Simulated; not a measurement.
# Cd_i (6-fold void) in Na2CdCl4 (Pbam), charge 0, part 2 of 2

One charge state (0) of a self-interstitial in Na2CdCl4 (Pbam), run in a cell of 42 host atoms with 1 Cd put in.

Plane-wave PAW DFT, PBEsol; relaxation and single points of a defect supercell.

So far: Starting point; Geometry, PBEsol.

## 3. Single point on the relaxed structure

Level of this step: plane-wave PAW DFT, PBEsol; single point of a neutral defect supercell on the structure relaxed with PBEsol.

Defect states can disperse in a cell of this size, so the energy is taken again at a 2×2×2 shifted mesh, on the relaxed structure. This run also reports how far each state near the gap is spread.

The sampling is now a 2×2×2 shifted mesh.

q0.point/input.yaml

```yaml
crystal:
  checkpoint: "../q0.relax.run"
  host: checkpoint
basis:
  ecutwfc: 420
  xc_grid: 2
hamiltonian:
  xc: pbesol
kpoints:
  mp_grid: { grid: [2, 2, 2], shift: [0.5, 0.5, 0.5] }
scf:
  occupations: { method: fermi_dirac, width: 0.01 }
  max_iter: 80
output:
  forces: true
  eigenvalues: true
  charged_corrections:
    epsilon: [2.92, 3.06, 3.11]
    static_epsilon: [7.21, 10.01, 7.47]
    defect_position: [0.484014, 0.031612, 0.666667]
  eigenstates: { localisation: true }
  populations: true
  band_densities: [{ bands: [v1, v1] }, { bands: [c1, c1] }]
  write_density: true
  write_potential: true
  volumetric_format: npy
  elf: true
checkpoint:
  read: "../q0.relax.run"
  write: "../q0.point.run"
  compress: false
  write_wavefunctions: false
  write_every: 100000
```

On the command line:

```sh
$ dft run input.yaml --threads 4 --pin off --max-ram 6594MiB --backend cpu --events-out ev --progress --plain --runs-dir out
```

Numbers of over 12 decimals in the logs are rounded to 6 here.

The log of the run:

```text
[...]
crystal.checkpoint: the structure is that of <dir>, a `relax` run, at its step 7: its result, under pbesol at a charge of 0 e; 43 atoms read, 0 with a starting moment; crystal.structure_sha256 for this input is
[...]
Crystal: 43 atoms, lattice volume = 973.754 Å³
Basis set: ecut = 420 eV, 19019 PW (Γ), exchange–correlation on 96×160×160 points (8 copies of the dense FFT grid, shifted against one another)
Bands: 251, of which v1, the nominal top of the filled ones, is band 208 counted from 1 (207 counted from 0)
Symmetry: 1 space group operations
[...]
k-points: 4 of 8 (time reversal used)
[...]
Stability of the state it starts from, as read at its close in the unpolarized treatment: not read negative (Ritz values of 1 − χ₀K, real part plus size of imaginary part, from 1.0 to 1.2, by its mixing steps under no symmetry)
[...]
iter 1 solved again at ethr=8.46e-8 eV; its pass at ethr=3.10e-3 eV (dr2=3.52e-4 eV) is discarded
[...]
SCF iter   5: F=-100519.199573 eV  HF=-100519.199573 eV  |F-HF|=1.53e-9  |Δ(HF+E_count)|=   4.09e-8  Δρ=1.35e-6  dr2=1.61e-8  ethr=2.40e-11  ⟨swp⟩=11.0  Hψ=6317  notcnv=0
SCF 1 converged in 5 iterations: F = -100519.199573 eV  dr2 = 1.61e-8
[...]
SCF converged after 5 iterations
Free energy (F): -100519.199573 eV
[...]
Internal energy: -100519.199573 eV  (E = F + TS)
E sigma→0 (E₀):  -100519.199573 eV
Fermi energy:    6.509899 eV
[...]
--- Forces (eV/Å), atoms counted from 1 ---
  atom   1  Na     0.00459965    -0.00768951     0.00210151
  atom   2  Na    -0.00342351     0.00668778    -0.00383352
  [... 14 atoms left out ...]
  atom  17  Na    -0.00204013     0.00948814    -0.00291895
  [... 9 atoms left out ...]
  atom  27  Cl    -0.00541115     0.00571816    -0.00475909
  atom  28  Cl     0.00387956     0.00621882    -0.00287307
  [... 2 atoms left out ...]
  atom  31  Na    -0.00555899     0.01297513     0.01013282
  [... 2 atoms left out ...]
  atom  34  Cd     0.00182516    -0.00123543     0.00424191
  [... 2 atoms left out ...]
  atom  37  Cl     0.00519542    -0.00557166    -0.00170335
  [... 1 atom left out ...]
  atom  39  Cl     0.00286462    -0.01060431     0.00142875
  [... 1 atom left out ...]
  atom  41  Cl    -0.00795283    -0.00269983    -0.00406942
  atom  42  Cl     0.00202586    -0.00367427     0.00688156
  atom  43  Cd    -0.00242932    -0.00048795    -0.00188944
  max |Σ_I F_I| component: 5.83e-6 eV/Å
--- Band table (eV) ---
[...]
[... further k-points left out ...]
--- Löwdin populations: 43 sites ---
  site symbol       q [e]
     0     Na      8.3144
     1     Na      8.3144
  [... 14 atoms left out ...]
    16     Na      8.3392
  [... 9 atoms left out ...]
    26     Cl      7.6144
    27     Cl      7.6148
  [... 2 atoms left out ...]
    30     Na      8.3394
  [... 2 atoms left out ...]
    33     Cd     18.6679
  [... 2 atoms left out ...]
    36     Cl      7.6106
  [... 1 atom left out ...]
    38     Cl      7.6139
  [... 1 atom left out ...]
    40     Cl      7.6146
    41     Cl      7.6148
    42     Cd     19.6962
  spilling = 0.004074 (of n_electrons = 416.000000)
--- Band densities, each state counted as filled ---
  window                                       electrons  max residual (eV)  cut levels
  bands: [v1, v1]                               2.000000             1.0e-9           0
  bands: [c1, c1]                               2.000000             1.3e-4           0
```

Run time: 53 s. Hardware: 4 threads of Arm Neoverse V2, shared host; peak memory 4.2 GiB; 3.4 min of CPU time.

Under PBEsol at a 2×2×2 shifted mesh the largest force component on this structure is 0.01 eV/Å.

From eigenstates.tsv, first k-point; energies on the run's zero. The participation number counts the atoms that a state is spread over, of 43; bands count from 0.

| spin | band | energy (eV) | occupation | participation | largest share on | share |
| --- | --- | --- | --- | --- | --- | --- |
| both | 202 | 2.913 | 2.00 | 12.6 | Cl13 | 0.13 |
| both | 203 | 2.968 | 2.00 | 20.3 | Cl12 | 0.08 |
| both | 204 | 3.010 | 2.00 | 21.5 | Cl38 | 0.08 |
| both | 205 | 3.054 | 2.00 | 22.0 | Cl23 | 0.08 |
| both | 206 | 3.116 | 2.00 | 18.8 | Cl9 | 0.09 |
| both | 207 | 5.572 | 2.00 | 4.1 | Cd43 | 0.47 |
| both | 208 | 7.446 | 0.00 | 16.7 | Cd34 | 0.19 |
| both | 209 | 7.779 | 0.00 | 13.6 | Cd34 | 0.19 |
| both | 210 | 8.049 | 0.00 | 19.9 | Cd19 | 0.11 |
| both | 211 | 8.094 | 0.00 | 22.9 | Cd20 | 0.09 |
| both | 212 | 8.184 | 0.00 | 17.8 | Cd5 | 0.12 |

Under PBEsol at the first k-point of a 2×2×2 shifted mesh, the highest filled state is spread over 4 of 43 atoms, and the lowest empty one, 1.87 eV above it, is spread over 17 of 43 atoms.

Löwdin populations of the atoms near the centre, and their excess over far atoms of the same element, which can also hold differences between inequivalent host sites (the log counts sites from 0):

```csv
atom,distance from the centre (Å),electrons,excess
Cd43,0.35,19.696,1.045
Na31,2.93,8.339,0.025
Na17,2.94,8.339,0.025
Cl28,2.96,7.615,-0.001
Cl42,2.96,7.615,-0.001
Cl41,3.00,7.615,-0.001
Cl27,3.01,7.614,-0.001
Cl37,3.20,7.611,-0.005
```

Smooth density of the highest filled band in the ac plane at fractional y = 0.032, through the centre, with atoms of Cd and Cl within 0.45 Å of it.

Ten steps, logarithmic in the rise over the least value, from '0' (0.00 × 1e-2 Å⁻³) to '9' (7.75 × 1e-2 Å⁻³), each cell a mean:
```
4332100000000023444
4432000000000025655
4310121000014654665
2102441123215997443
0012322567643898510
0000136899986355310
1001468999999641000
1003579979899863101
1002579988899853000
0000257999998522100
0001114788874577410
1013431355525998521
3201331012115885554
4321010000003425665
3432100000000024554
4332100000000023434
3332100000000012234
1110000000001111123
0000000000001332100
0000000000001223200
0000000000001333200
0000000000001232001
2221000000000111233
4332100000000012324
```
Columns run along a (7.0 Å), rows up along c (11.7 Å). Atoms in or near the plane, at fractional coordinates: Cd at (0.00, 0.01), Cl at (0.75, 0.17), Cd at (0.00, 0.33), Cl at (0.78, 0.49), Cd at (0.00, 0.67), Cl at (0.78, 0.84), Cd at (0.50, 0.67).

Smooth density of the lowest empty band in the ac plane at fractional y = 0.032, through the centre, with atoms of Cd and Cl within 0.45 Å of it.

Values in units of 1e-2 Å⁻³, 13 rows by 16 columns, each cell a mean:
```
0.3 0.3 0.3 0.2 0.1 0.1 0.1 0.1 0.1 0.2 0.3 0.4 0.4 0.3 0.3 0.2
0.1 0.0 0.1 0.1 0.1 0.0 0.0 0.0 0.1 0.1 0.3 0.4 0.7 1.6 0.8 0.1
1.0 0.7 0.3 0.1 0.1 0.1 0.1 0.1 0.1 0.1 0.1 0.4 1.4 1.6 0.7 0.7
2.8 3.3 2.8 1.2 0.5 0.4 0.5 0.3 0.3 0.5 0.4 0.3 0.6 1.7 2.8 2.7
2.3 2.7 3.6 1.9 0.8 0.6 0.5 0.3 0.4 0.5 0.6 0.6 1.1 2.7 3.2 1.8
2.6 2.2 1.1 0.4 0.1 0.2 0.3 0.3 0.3 0.3 0.2 0.2 0.5 0.7 1.2 2.1
0.1 0.1 0.1 0.1 0.1 0.0 0.0 0.0 0.0 0.1 0.1 0.4 1.5 2.7 1.1 0.1
0.2 0.2 0.1 0.1 0.1 0.1 0.1 0.1 0.1 0.2 0.4 0.5 0.4 0.3 0.2 0.2
0.3 0.2 0.4 0.3 0.2 0.1 0.1 0.1 0.1 0.2 0.2 0.3 0.3 0.4 0.3 0.2
0.5 0.4 0.3 0.1 0.1 0.1 0.1 0.1 0.1 0.1 0.1 0.1 0.1 0.2 0.3 0.4
0.2 0.1 0.0 0.1 0.1 0.0 0.0 0.1 0.1 0.1 0.1 0.3 0.7 1.1 0.2 0.1
0.5 0.3 0.1 0.1 0.0 0.0 0.0 0.1 0.1 0.1 0.1 0.2 0.4 0.4 0.2 0.3
0.3 0.3 0.4 0.2 0.1 0.1 0.1 0.1 0.1 0.1 0.2 0.2 0.2 0.4 0.4 0.3
```
Columns run along a (7.0 Å), rows up along c (11.7 Å). Atoms in or near the plane, at fractional coordinates: Cd at (0.00, 0.01), Cl at (0.75, 0.17), Cd at (0.00, 0.33), Cl at (0.78, 0.49), Cd at (0.00, 0.67), Cl at (0.78, 0.84), Cd at (0.50, 0.67).

Electrostatic potential energy in the ac plane at fractional y = 0.032, through the centre, with atoms of Cd and Cl within 0.45 Å of it. With pseudopotentials it is smooth inside the atoms' cores, unlike the true potential.

Values in eV, 13 rows by 16 columns, each cell a mean:
```
-14  -8   3   8   9  10  10  10  10  10  10   8   6   4  -3 -12
  7   8   8   7   8   9   9  10  10   9   5 -14 -25 -21  -2   6
  7   8   8   8   8   9   8   8   8   8   6  -8 -19 -15   1   6
-14  -8   2   7   8   6  -2 -11 -13  -7   4   8   7   5  -3 -12
-22 -16  -2   6   8   5  -9 -19 -21 -15   0   7   8   4  -9 -20
  0   3   7   8   9   8   6   2   1   4   7   3  -2   0   3   1
  8   8   8   7   7   9   9   9   9   9   4 -21 -32 -28  -4   7
 -2   2   6   8   9   9  10  10  10  10   8   2  -5  -3   1  -1
-22 -16  -2   7   9  10  10  10  10  10  10   9   8   4 -10 -20
-11  -5   4   7   8   9   9  10  10   9   8   3   1   3  -1  -9
  7   7   6   3   1   5   8   9   9   7  -9 -30 -31 -22   2   7
  0   3   6   6   6   8   9   9   9   9   2 -13 -16  -6   3   1
-21 -15  -1   7   9  10  10  10  10  10  10   9   8   4  -9 -19
```
Columns run along a (7.0 Å; values clipped at the 3rd and 97th percentile), rows up along c (11.7 Å). Atoms in or near the plane, at fractional coordinates: Cd at (0.00, 0.01), Cl at (0.75, 0.17), Cd at (0.00, 0.33), Cl at (0.78, 0.49), Cd at (0.00, 0.67), Cl at (0.78, 0.84), Cd at (0.50, 0.67).

## 4. What came out

```yaml
charge: 0
total_moment: none, the run has no spin polarisation
energy_gained_in_the_first_finished_relaxation_of_this_state_as_set_up: 1.37 eV, from the start as set up
largest_displacement_from_the_places_given_at_the_start: 0.36 Å
neighbours_of_cd43: Cl 2.95, Cl 2.95, Cl 2.96, Cl 2.97, Na 3.20, Na 3.20, Na 3.22, Na 3.22 Å
highest_filled_state_at_the_first_k_point: spread over 4 of 43 atoms
lowest_empty_state_at_the_first_k_point: 1.87 eV above it, spread over 17 of 43 atoms
```

At charge 0 the cell relaxes by 1.37 eV from its start (a figure that depends in part on that start) in its first finished relaxation; after the last one (PBEsol) atoms stand up to 0.36 Å from the places given at the start; at the first k-point the highest filled state is spread over 4 of 43 atoms and the lowest empty one lies 1.87 eV above it. The energy fell by 1.375 eV from the randomly displaced start; against the sites as typed, Cd43 ends farthest off, by 0.36 Å, once the mean shift is taken out. Keep in mind: the images are only 7.0 Å apart; PBEsol makes the gap too small and tends to spread out bound carriers; spin–orbit coupling, which can matter with heavy atoms, is left out.

[Logs are printed without paths, hosts, clocks, repeated set-up lines and the standing remarks that a program may print on its own settings, such as how far it seeks lower states.]

[Hosts, paths, dates, database ids (printed as entryN), source tags and the programs' standing remarks are cut or masked in the printed files.]

[A defect's name tells the site on which it was built; relaxed atoms can leave that site.]

[For some hosts the program warned that the k-mesh of the response run may be too coarse for force constants and the static dielectric constant; such warnings are not shown here.]
